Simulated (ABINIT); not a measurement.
# Quasiparticle renormalisation factor of KCl at the gap from a single-pole screening model

A one-shot GW calculation multiplies its correction to a Kohn–Sham level by the renormalisation factor $Z$, which is also the share of a photoemission line left in its main peak. For rock-salt KCl, $Z$ is estimated here from the valence density and $\varepsilon_\infty$ alone. The first attempt below contains an error, which a limiting case exposes and which is then corrected.

## One pole for each wavenumber

The screened interaction is $W=v/\varepsilon$, with $v(q)=4\pi e^2/q^2$; $e^2$ stands for $e^2/4\pi\varepsilon_0$. The first approximation treats the crystal as homogeneous and puts all its response at wavenumber $q$ into one excitation:

$$\varepsilon^{-1}(q,\omega)-1=\frac{\omega_p^2}{\omega^2-\tilde\omega_q^2}.$$

The numerator is fixed by the high-frequency response of free electrons. Setting $\omega=0$ fixes the pole:

$$\tilde\omega_q=\frac{\omega_p}{\sqrt{1-1/\varepsilon(q)}}.$$

The static $\varepsilon(q)$ is an interpolation:

$$\varepsilon(q)=1+\left[\frac{1}{\varepsilon_\infty-1}+\frac{q^2}{q_{TF}^2}+\left(\frac{\hbar^2q^2/2m_0}{\hbar\omega_p}\right)^2\right]^{-1}.$$

The first term gives $\varepsilon_\infty$ at long waves, the second is Thomas–Fermi screening, and the third is the recoil of free electrons, which rules at large $q$.

## From the poles to the slope

Let the poles of $W-v$ at $\pm\tilde\omega_q$ have weight $vR_q$, with $R_q$ an energy. With $M$ the matrix element of $e^{i\mathbf q\cdot\mathbf r}$ between the state considered and a state $n'$ of energy $\varepsilon'$, the correlation self-energy is

$$\Sigma^c(E)=\int\!\frac{d^3q}{(2\pi)^3}\,vR_q\left[\sum_{\rm empty}\frac{|M|^2}{E-\varepsilon'-\hbar\tilde\omega_q}+\sum_{\rm filled}\frac{|M|^2}{E-\varepsilon'+\hbar\tilde\omega_q}\right].$$

At a band edge of energy $\varepsilon$, empty states lie at or above $\varepsilon$ and filled ones at or below it. Both sums then have the derivative $-|M|^2/(\hbar\tilde\omega_q+|\varepsilon'-\varepsilon|)^2$.

The second approximation replaces $|\varepsilon'-\varepsilon|$ by the free recoil $\hbar^2q^2/2m_0$. Closure, $\sum|M|^2=1$, removes the states, and $d^3q=4\pi q^2dq$ cancels the $q^2$ in $v$:

$$-\Sigma'=\frac{2e^2}{\pi}\int_0^\infty\!dq\,\frac{R_q}{(\hbar\tilde\omega_q+\hbar^2q^2/2m_0)^2},\qquad Z=\frac{1}{1-\Sigma'}.$$

## Numbers for KCl

The cell is a measured one; the starting structure for the runs was taken from the Crystallography Open Database.

| quantity | symbol | value | unit | origin |
| --- | --- | --- | --- | --- |
| volume of the cell | $V$ | 62.3 | Å³ | from the cell |
| valence electrons in the cell: 1 K × 1 + 1 Cl × 7 | $N$ | 8 | – | counted from the periodic table |
| origin of the cell | $\text{cell}$ | measured (diffraction) | – | structure |
| k-point mesh of the calculation | $\mathbf{k}$ | 4×4×4 | – | setting of the run |
| RPA dielectric constant with local fields on the mesh of the run | $\varepsilon_\infty$ | 2.177 | – | computed [1] |
| Kohn-Sham gap on the mesh | $E_g$ | 5.189 | eV | computed [2] |
| frequency treatment of the reference | $\omega$ | contour deformation | – | setting of the run |

[1] Computed: ABINIT 10.8.3, RPA screening on PBE, plane waves, norm-conserving pseudopotentials.

[2] Computed: ABINIT 10.8.3, G0W0 on PBE, plane waves, norm-conserving pseudopotentials.

Constants: $\hbar^2/2m_0$ = 3.81 eV Å²; $e^2/4\pi\varepsilon_0$ = 14.4 eV Å; $a_B$ = 0.52918 Å.

The valence density is

$$n=\frac NV=\frac{8}{62.30}=0.1284\ \text{Å}^{-3}.$$

The plasma energy follows as

$$\hbar\omega_p=\sqrt{8\pi n\,e^2\,\frac{\hbar^2}{2m_0}}=\sqrt{8\pi\times0.1284\times14.400\times3.8100}=13.31\ \text{eV},$$

and the Thomas–Fermi wavenumber as

$$q_{TF}=\sqrt{\frac{4(3\pi^2n)^{1/3}}{\pi a_B}}=\sqrt{\frac{4\,(3\pi^2\times0.1284)^{1/3}}{\pi\times0.52918}}=1.938\ \text{Å}^{-1}.$$

The function to be tabulated is

$$f(q)=\frac{\tfrac12(1-1/\varepsilon)\,\hbar\tilde\omega_q}{(\hbar\tilde\omega_q+\hbar^2q^2/2m_0)^2}.$$

Its factor $\tfrac12(1-1/\varepsilon)$ is the one that appears in the static Coulomb hole, which is convenient for a later check. At $q=1.25\ \text{Å}^{-1}$ the recoil is $3.81\times1.25^2=5.95$ eV, and

$$\frac1\varepsilon=\left\{1+\left[\frac{1}{2.177-1}+\frac{1.25^2}{1.938^2}+\left(\frac{5.95}{13.31}\right)^2\right]^{-1}\right\}^{-1}=0.594,$$

$$\hbar\tilde\omega_q=\frac{13.31}{\sqrt{1-0.594}}=20.9\ \text{eV},\qquad f=\frac{(1-0.594)\times20.9}{2\,(20.9+5.95)^2}=0.00589\ \text{eV}^{-1}.$$

The other rows are found in the same way, at the centres of intervals $\Delta q=0.5\ \text{Å}^{-1}$.

model screening and integrand at the centres of intervals of 0.5 1/Å (from the model's formulas):

| q (1/Å) | 1/ε | ħω̃ (eV) | recoil (eV) | integrand (1/eV) |
| --- | --- | --- | --- | --- |
| 0.25 | 0.464 | 18.2 | 0.238 | 0.0144 |
| 0.75 | 0.506 | 18.9 | 2.14 | 0.0105 |
| 1.25 | 0.594 | 20.9 | 5.95 | 0.00589 |
| 1.75 | 0.709 | 24.7 | 11.7 | 0.00272 |
| 2.25 | 0.811 | 30.6 | 19.3 | 0.00116 |
| 2.75 | 0.883 | 38.9 | 28.8 | 4.96×10⁻⁴ |
| 3.25 | 0.928 | 49.6 | 40.2 | 2.21×10⁻⁴ |
| 3.75 | 0.954 | 62.1 | 53.6 | 1.07×10⁻⁴ |
| 4.25 | 0.970 | 76.8 | 68.8 | 5.43×10⁻⁵ |

Adding the last column gives $\sum f=0.0355\ \text{eV}^{-1}$.

The weight $R_q$ is still needed. The numerator of the pole term is $(\hbar\omega_p)^2=(1-1/\varepsilon)(\hbar\tilde\omega_q)^2$. Dividing by the pole energy leaves $R_q=(1-1/\varepsilon)\hbar\tilde\omega_q$, so the integrand is $2f$:

$$-\Sigma'=\frac{4e^2}{\pi}\sum f\,\Delta q=\frac{4\times14.400}{\pi}\times0.0355\times0.5=0.3254,$$

$$Z=\frac{1}{1+0.3254}=0.754.$$

## The static limit objects

If all differences $E-\varepsilon'$ are neglected beside $\hbar\tilde\omega_q$, the part of $\Sigma^c$ that runs over all states becomes $-\int\frac{d^3q}{(2\pi)^3}\,vR_q/\hbar\tilde\omega_q$. This is the Coulomb hole, the energy of a fixed charge in the polarisation it has itself induced. In linear response that energy is half the charge times the induced potential, so the integrand must be $\tfrac12v(1-1/\varepsilon)$. The weight used above gives twice as much.

The fault lies in the division. The pole term contains two poles:

$$\frac{\omega_p^2}{\omega^2-\tilde\omega_q^2}=\frac{\omega_p^2}{2\tilde\omega_q}\left[\frac{1}{\omega-\tilde\omega_q}-\frac{1}{\omega+\tilde\omega_q}\right].$$

Each has half the weight assumed, $R_q=\tfrac12(1-1/\varepsilon)\hbar\tilde\omega_q$, and the integrand is $f$ itself. Hence

$$-\Sigma'=\frac{2e^2}{\pi}\sum f\,\Delta q=\frac{2\times14.400}{\pi}\times0.0355\times0.5=0.163,$$

$$Z=\frac{1}{1+0.163}=0.860.$$

The remaining weight, about 0.14, goes into satellites. In this model the long-wave plasmon satellite lies below a valence peak by

$$\hbar\tilde\omega_0=\frac{\hbar\omega_p}{\sqrt{1-1/\varepsilon_\infty}}=\frac{13.31}{\sqrt{1-1/2.177}}=18.1\ \text{eV}.$$

| step | symbol | value | unit |
| --- | --- | --- | --- |
| valence-electron density | $n$ | 0.1284 | 1/Å³ |
| free-electron plasma energy | $\hbar\omega_p$ | 13.31 | eV |
| Thomas-Fermi wavenumber | $q_{TF}$ | 1.938 | 1/Å |
| sum of the integrand | $\sum f$ | 0.0355 | 1/eV |
| minus the slope | $-\Sigma'$ | 0.163 | – |
| renormalisation factor | $Z$ | 0.860 | – |
| energy of the plasmon satellite below a valence peak, long-wave limit | $\hbar\tilde\omega_0$ | 18.1 | eV |

## Against a full-frequency calculation

The reference is a computed one, G₀W₀ on PBE with the frequency integral done by contour deformation. The slope is compared with the mean of the slopes at the two edges.

| quantity | by hand | reference | unit | hand value less reference |
| --- | --- | --- | --- | --- |
| Z, against G₀W₀ at the valence-band top | 0.860 | 0.798 (a) | – | +0.062 (+7.8 %) |
| Z, against the conduction-band bottom | 0.860 | 0.869 (a) | – | −0.0090 (−1.0 %) |
| slope, against the mean of the two edges | 0.163 | 0.202 (a) | – | −0.0390 (−19.3 %) |

(a) Full calculation, as in [2].

The estimate is too high by 0.062 at the valence top and too low by 0.009 at the conduction bottom. The reference edges themselves differ by 0.071, which a homogeneous model cannot reproduce.

One cause of the low mean slope can be argued from the pole model. Suppose the strength $\omega_p^2$ is spread over several poles. The static limit then fixes the average of $\omega^{-2}$, while the slope, with recoil neglected, takes the average of $\omega^{-3}$. For a fixed average of $\omega^{-2}$, any spread raises the average of $\omega^{-3}$, so a single pole gives the smallest slope. In KCl there is ample room for spread, since interband transitions begin at the Kohn–Sham gap of 5.189 eV, far below the model's pole.

The recoil approximation probably accounts for part of the difference between the edges. The valence top belongs to a narrow band of chlorine 3p states, and transfers within that band cost much less than the free recoil. At $q=1.25\ \text{Å}^{-1}$, omitting the recoil altogether would raise the integrand by about two thirds. The conduction bottom belongs to a broad band, for which free recoil is more reasonable.

The close agreement at the conduction edge is therefore likely to involve cancellation: the missing spread should have made the estimate too high there as well. An opposing error lies in the electron count, taken up next.

## What limits the estimate

If $1-1/\varepsilon$ is held at its long-wave value, $\tilde\omega_q$ is constant and the integral over $q$ scales as $\tilde\omega_0^{-1/2}$. With the prefactor this gives

$$-\Sigma'\propto(1-1/\varepsilon_\infty)^{5/4}\,n^{-1/4}.$$

Near the present $\varepsilon_\infty$ the slope is roughly proportional to $\varepsilon_\infty$, and an error of 10 % there moves $Z$ by only about 0.01.

The limiting input is the electron count. Potassium's shallow 3s and 3p electrons were left out, though the full calculation treats them as valence; counting all eight would double $n$, lower the slope by about a sixth and raise $Z$ by about 0.02. At fixed $\varepsilon_\infty$ that would worsen the agreement with the mean slope, so the omission does not explain the miss there. At the conduction edge it hides one: with these electrons counted, the model's $Z$ would lie above the reference instead of below it.

For KCl, then, the model puts $Z$ near 0.86 at both edges. That is good enough to show that most of the weight stays in the main peak, but a GW correction at the valence top scaled with it would come out about 8 % too large.

Measured cost of this study's runs, whether or not they are used above (ABINIT, PBE, KCl, 2 atoms, cutoff 33 Ha), all on 4 MPI ranks of Intel Xeon Platinum 8259CL at 2.50GHz (Skylake/Cascade Lake), shared host:

| run | k-mesh | bands | screening cutoff | frequencies | wall time |
| --- | --- | --- | --- | --- | --- |
| SCF | 6×6×6 | – | – | – | 19 s |
| states at fixed density | 4×4×4 | 201 | – | – | 1.8 min |
| screening | 4×4×4 | 83 | 5.2 Ha | plasmon pole | 31 s |
| screening | 4×4×4 | 83 | 5.2 Ha | – | 57 s |
| G0W0 self-energy | 4×4×4 | 83 | 5.2 Ha | contour deformation | 8.2 s |

Each time is that of one step. Some steps read the files of earlier runs, which need not all be listed here.
